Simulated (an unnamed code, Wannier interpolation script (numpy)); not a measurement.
# Strain and the Hall conductivities of CsAu

Aim: follow the Hall conductivities of CsAu as the cell is strained.

Program: the unnamed code. Level of theory: PBE, plane waves, spinors with spin–orbit coupling; Wannier interpolation. Results are calculated unless marked as measured.

Most raw output is cut from this account.

## 1. Set-up

It takes space group Pm-3m (No. 221, cubic). Conventional cell: a = 4.258 Å, b = 4.258 Å, c = 4.258 Å, α = 90.00°, β = 90.00°, γ = 90.00°. Cs has 8 Au at 3.69 Å nearest. Au has 8 Cs at 3.69 Å nearest. Farther neighbours are not listed.

The cell is taken from the Crystallography Open Database. 

## 2. Self-consistent run, the unnamed code

Without spin–orbit coupling the spin Hall conductivity of a non-magnetic crystal vanishes, so the run uses two-component states. It also sets the energy scale for the windows of the Wannier step. A path through the zone is solved too, as a test for the model.

File input.yaml:

```yaml
crystal:
  lattice:
    - [4.258, 0.0, 0.0]
    - [0.0, 4.258, 0.0]
    - [0.0, 0.0, 4.258]
  atoms:
    - { symbol: Cs, position: [0.5, 0.5, 0.5] }
    - { symbol: Au, position: [0.0, 0.0, 0.0] }
kpoints:
  mp_grid: { grid: [5, 5, 5] }
  band_path:
    path:
      - [0.0, 0.0, 0.0]
      - [0.0, 0.5, 0.0]
      - [0.5, 0.5, 0.0]
      - [0.0, 0.0, 0.0]
      - [0.5, 0.5, 0.5]
      - [0.0, 0.5, 0.0]
    npoints: 15
scf:
  occupations: { method: fermi_dirac, width: 0.05 }
  n_extra_bands: 16
  max_iter: 120
hamiltonian:
  xc: pbe
magnetization:
  noncollinear: true
  spin_orbit: true
output:
  write_bands: true
  eigenvalues: true
checkpoint:
  write: ck
```

The run is started by

```
dft run input.yaml --threads 4 --pin off --max-ram 9216MiB --backend cpu --events-out ev --progress --plain --runs-dir out
```

Wall time 5.1 s (4 threads of Intel Xeon Gold 6455B (Sapphire Rapids), shared host); peak memory 0.69 GiB; 17 s of CPU time.

This step gave:

```
Fermi energy                      : 7.519 eV
gap, the smaller of mesh and path : 0.941 eV
```

The run, held to time reversal, converged; its Fermi energy lies at 7.52 eV on this program's zero.

## 3. Wannier functions

Hall sums need up to millions of k-points, far too many to solve directly. Wannier functions carry the Hamiltonian from a coarse mesh to any point. States in the frozen window are kept exactly on the mesh, and the wide outer window gives the s and p orbitals states to project on.

Trial orbitals: Cs 6s, Cs 6p, Au 6s, Au 6p and Au 5d (26 spinor functions). The windows are counted from 7.58 eV, midway between the highest filled and the lowest empty state of the run before: outer to 23.0 eV above it, frozen to 3.5 eV.

input.yaml, the sections that differ from step 2:

```yaml
kpoints:
  mp_grid: { grid: [5, 5, 5] }
checkpoint:
  read: ck
output:
  wannier:
    kmesh: [3, 3, 3]
    projections:
      - { species: Cs, l: s, shell: 6 }
      - { species: Cs, l: p, shell: 6 }
      - { species: Au, l: s, shell: 6 }
      - { species: Au, l: p, shell: 6 }
      - { species: Au, l: d, shell: 5 }
    seedname: w
    disentanglement: { window: [3.72, 30.58], frozen_window: [3.72, 11.05] }
# crystal, scf, hamiltonian, magnetization: as in step 2
```

It took 4.5 s on 4 threads; peak memory 0.77 GiB; 15 s of CPU time.

The run warns that some states missed the solver's threshold; the test on the path below shows whether that reached the model.

The run wrote the overlaps, projections and energies for the next step.

## 4. Sums over the zone

The spin Berry curvature peaks sharply where spin–orbit coupling splits states near the Fermi energy, so the sum is repeated on finer meshes, and a temperature smooths the occupation step.

A script picks the subspace from the projections, lowers the spread by a short descent, and takes spin and orbital operators from the orthonormalised projections. Pairs of states closer than 0.02 eV are damped in the spin and orbital sums (the key broadening serves the optics alone). Meshes are rounded to multiples of the Wannier mesh, and the results are averaged over the point group, which imposes its zeros and equalities. The tops of the windows are set anew from the energies on the Wannier mesh. The key l_leaves_out drops the listed p shells from the orbital operator. 

File berry.in:

```
seed = w
model = projections
fermi_energy = 7.58328
temperature = 300
threads = 4
meshes = 24 24 24  48 48 48  75 75 75
reduce_mesh = true
outer_window = 3.72 29.52
frozen_window = 3.72 11.05
subspace_iterations = 15
spread_steps = 150
start = atomic
l_leaves_out = 2 4  # p shells of the metals
broadening = 0.1
bands_file = bands.tsv
path = 0 0 0  0 0.5 0  0.5 0.5 0  0 0 0  0.5 0.5 0.5  0 0.5 0
check_window = 1.97
```

The run is started by

```
python berry.py berry.in
```

Wall time 9.8 s (4 threads); peak memory 0.16 GiB; 34 s of CPU time.

The model misses the run's bands near the Fermi energy by more than 50 meV r.m.s. or 400 meV, so its sums are not taken as properties.

Read from the output:

| Quantity | Value |
| --- | --- |
| least singular value of the projections | 2.38e-10 |
| miss along the path near the Fermi energy, r.m.s. | 0.5153 eV |
| miss along the path near the Fermi energy, largest | 1.615 eV |

## 5. Self-consistent run, the unnamed code

The cell is changed (axial strain +0.080, counted from the unstrained cell), and the chain is run anew.

The cell differs from the one that the last finished run ended in (a 4.258 → 4.097 Å, b 4.258 → 4.097 Å, c 4.258 → 4.599 Å).

input.yaml, the sections that differ from step 3:

```yaml
crystal:
  lattice:
    - [4.09726241, 0.0, 0.0]
    - [0.0, 4.09726241, 0.0]
    - [0.0, 0.0, 4.59864]
  atoms:
    - { symbol: Cs, position: [0.5, 0.5, 0.5] }
    - { symbol: Au, position: [0.0, 0.0, 0.0] }
kpoints:
  mp_grid: { grid: [5, 5, 5] }
  band_path:
    path:
      - [0.0, 0.0, 0.0]
      - [0.0, 0.5, 0.0]
      - [0.5, 0.5, 0.0]
      - [0.0, 0.0, 0.0]
      - [0.0, 0.0, 0.5]
      - [0.0, 0.5, 0.5]
    npoints: 15
output:
  write_bands: true
  eigenvalues: true
checkpoint:
  write: ck
# scf, hamiltonian, magnetization: as in step 3
```

The run is started by

```
dft run input.yaml --threads 4 --pin off --max-ram 9216MiB --backend cpu --events-out ev --progress --plain --runs-dir out
```

Run time: 4.7 s. Hardware: 4 threads; peak memory 0.69 GiB; 18 s of CPU time.

Numbers from this step:

```yaml
fermi_energy: 7.489 eV
gap_the_smaller_of_mesh_and_path: 1.475 eV
```

The run, held to time reversal, converged; its Fermi energy lies at 7.49 eV on this program's zero.

## 6. The Wannier set

The Wannier step is made anew for this run.

Trial orbitals: Cs 6s, Cs 6p, Au 6s, Au 6p and Au 5d (26 spinor functions). The windows are counted from 7.26 eV, midway between the highest filled and the lowest empty state of the run before: outer to 23.0 eV above it, frozen to 3.7 eV.

input.yaml, the sections that differ from step 5:

```yaml
kpoints:
  mp_grid: { grid: [5, 5, 5] }
checkpoint:
  read: ck
output:
  wannier:
    kmesh: [4, 4, 3]
    projections:
      - { species: Cs, l: s, shell: 6 }
      - { species: Cs, l: p, shell: 6 }
      - { species: Au, l: s, shell: 6 }
      - { species: Au, l: p, shell: 6 }
      - { species: Au, l: d, shell: 5 }
    seedname: w
    disentanglement:
      window: [3.7, 30.26]
      frozen_window: [3.7, 10.96]
      conv_tol: 1.0e-07
      mix: 1.0
    minimise: true
    conv_tol: 1.0e-05
    max_iter: 1500
    write_tb: true
# crystal, scf, hamiltonian, magnetization: as in step 5
```

The job ended after 27 s (4 threads; peak memory 0.81 GiB; 1.7 min of CPU time).

This step gave:

- gauge-invariant spread: 42.06 Å²
- total spread: 48.84 Å²
- line searches of the spread: 62
- subspace iterations: 582
- mean miss of frozen states between mesh points: 0.02630 eV

The run warns that some states missed the solver's threshold; the test on the path below shows whether that reached the model.

## 7. Interpolation on dense meshes

The script again builds its own model from the overlaps and sums it.

File berry.in:

```
seed = w
model = projections
fermi_energy = 7.25892
temperature = 300
threads = 4
meshes = 24 24 18  56 56 42  80 80 60
reduce_mesh = true
outer_window = 3.7 29.74
frozen_window = 3.7 10.96
subspace_iterations = 15
spread_steps = 150
start = atomic
l_leaves_out = 2 4  # p shells of the metals
broadening = 0.1
bands_file = bands.tsv
path = 0 0 0  0 0.5 0  0.5 0.5 0  0 0 0  0 0 0.5  0 0.5 0.5
check_window = 2.2
```

The run is started by

```
python berry.py berry.in
```

The job ended after 17 s (4 threads; peak memory 0.22 GiB; 59 s of CPU time).

The model follows the run's bands within 2.2 eV of the Fermi energy to 37 meV r.m.s. and 163 meV at worst, inside the 50 and 400 meV that were set as limits.

On the meshes from coarse to fine the spin Hall component z:xy at 300 K reads -15, -15 and -15 (hbar/e) S/cm. The value is small.

## 8. SCF on spinors, the unnamed code

The cell is changed (volume strain +0.030, counted from the unstrained cell), and the chain is run anew.

The cell differs from the one that the last finished run ended in (a 4.097 → 4.300 Å, b 4.097 → 4.300 Å, c 4.599 → 4.300 Å).

input.yaml, the sections that differ from step 6:

```yaml
crystal:
  lattice:
    - [4.30016116, 0.0, 0.0]
    - [0.0, 4.30016116, 0.0]
    - [0.0, 0.0, 4.30016116]
  atoms:
    - { symbol: Cs, position: [0.5, 0.5, 0.5] }
    - { symbol: Au, position: [0.0, 0.0, 0.0] }
kpoints:
  mp_grid: { grid: [5, 5, 5] }
  band_path:
    path:
      - [0.0, 0.0, 0.0]
      - [0.0, 0.5, 0.0]
      - [0.5, 0.5, 0.0]
      - [0.0, 0.0, 0.0]
      - [0.5, 0.5, 0.5]
      - [0.0, 0.5, 0.0]
    npoints: 15
output:
  write_bands: true
  eigenvalues: true
checkpoint:
  write: ck
# scf, hamiltonian, magnetization: as in step 6
```

The run is started by

```
dft run input.yaml --threads 4 --pin off --max-ram 9216MiB --backend cpu --events-out ev --progress --plain --runs-dir out
```

Elapsed: 4.3 s, on 4 threads; peak memory 0.7 GiB.

Numbers from this step:

```
Fermi energy                      : 7.202 eV
gap, the smaller of mesh and path : 0.985 eV
```

The run, held to time reversal, converged; its Fermi energy lies at 7.20 eV on this program's zero.

## 9. The Wannier set

Trial orbitals: Cs 6s, Cs 6p, Au 6s, Au 6p and Au 5d (26 spinor functions). The windows are counted from 7.26 eV, midway between the highest filled and the lowest empty state of the run before: outer to 23.0 eV above it, frozen to 3.5 eV.

input.yaml, the sections that differ from step 8:

```yaml
kpoints:
  mp_grid: { grid: [5, 5, 5] }
checkpoint:
  read: ck
output:
  wannier:
    kmesh: [3, 3, 3]
    projections:
      - { species: Cs, l: s, shell: 6 }
      - { species: Cs, l: p, shell: 6 }
      - { species: Au, l: s, shell: 6 }
      - { species: Au, l: p, shell: 6 }
      - { species: Au, l: d, shell: 5 }
    seedname: w
    disentanglement: { window: [3.46, 30.26], frozen_window: [3.46, 10.75] }
# crystal, scf, hamiltonian, magnetization: as in step 8
```

It took 4.6 s on 4 threads; peak memory 0.75 GiB; 15 s of CPU time.

The run warns that some states missed the solver's threshold; the test on the path below shows whether that reached the model.

The run wrote the overlaps, projections and energies for the next step.

## 10. Interpolation on dense meshes

File berry.in:

```
seed = w
model = projections
fermi_energy = 7.26071
temperature = 300
threads = 4
meshes = 24 24 24  48 48 48  72 72 72
reduce_mesh = true
outer_window = 3.46 28.75
frozen_window = 3.46 10.75
subspace_iterations = 15
spread_steps = 150
start = atomic
broadening = 0.05
bands_file = bands.tsv
path = 0 0 0  0 0.5 0  0.5 0.5 0  0 0 0  0.5 0.5 0.5  0 0.5 0
check_window = 1.99
```

The run is started by

```
python berry.py berry.in
```

It took 9.7 s on 4 threads; peak memory 0.16 GiB; 33 s of CPU time.

The model misses the run's bands near the Fermi energy by more than 50 meV r.m.s. or 400 meV, so its sums are not taken as properties.

Read from the output:

| Quantity | Value |
| --- | --- |
| least singular value of the projections | 6.71e-11 |
| miss along the path near the Fermi energy, r.m.s. | 0.3417 eV |
| miss along the path near the Fermi energy, largest | 1.569 eV |

## 11. Summary of results

```
comparison : none obtained
```

Fewer than two runs gave values that stand (unstrained: the model missed its limits and volume strain +0.030: the model missed its limits), so the series gives no comparison.

[Logs and program files are shortened in this print: banners, set-up blocks, solver, clock and traceback lines can be left out without a mark of their own.]

[Logs are printed without paths, hosts, clocks, repeated set-up lines and the standing remarks that a program may print on its own settings, such as how far it seeks lower states.]

[Hosts, paths, dates, database ids (printed as entryN), source tags and the programs' standing remarks are cut or masked in the printed files.]

[Where a cell is said to come from a database of computed structures, the database is the Materials Project.]

[Lattice constants of own cells that a recipe calls measured were typed without a cited source.]
